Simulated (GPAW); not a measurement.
Planning a run of GPAW 26.7.0 on NaHF2 (R-3m). The input:

```python
import json
import numpy as np
from gpaw.mpi import world
from gpaw.response.g0w0 import G0W0

gw = G0W0('full.gpw',
    filename='gw',
    kpts=[0, 12],
    bands=(9, 13),
    ecut=60,
    nbands=50,
    integrate_gamma='WS',
    ppa=True)
gw.calculate()
res = {mode: {k: v for k, v in r.items() if k != 'sigma_eskwn'}
       for mode, r in gw.all_results.items()}

if world.rank == 0:
    with open('result.json', 'w') as f:
        json.dump(res, f, default=lambda x: x.tolist())
```

```sh
mpirun -n 4 gpaw python run.py
```

The stored states that it reads are on a 4×4×4 mesh. It takes space group R-3m (No. 166, trigonal). Conventional cell: a = 3.474 Å, b = 3.474 Å, c = 13.750 Å, α = 90.00°, β = 90.00°, γ = 120.00°. Nearest to Na lie 6 F at 2.32 Å. Nearest to H lie 2 F at 1.13 Å. Nearest to F lie 1 H at 1.13 Å and 3 Na at 2.32 Å. Farther neighbours and most contacts between anions are not listed.

Q: How long will it take on 4 MPI ranks of Arm Neoverse V1, shared host, and how much memory?

It took 37 s; on shared hardware allow 18 s to 73 s. Peak host memory was 1.5 GiB.

The screening grows as filled bands × empty bands × pairs of k points, times the square of the screening basis for the matrix.

[Paths, hosts, dates, memory and timing lines, banners, echoed tables and standing remarks are left out of the program output.]

[Logs are printed without paths, hosts, clocks, repeated set-up lines and the standing remarks that a program may print on its own settings, such as how far it seeks lower states.]

[Runs of the session that timed out or met a known fault of the program may be left out.]

[Hosts, paths, dates, database ids (printed as entryN), source tags and the programs' standing remarks are cut or masked in the printed files.]
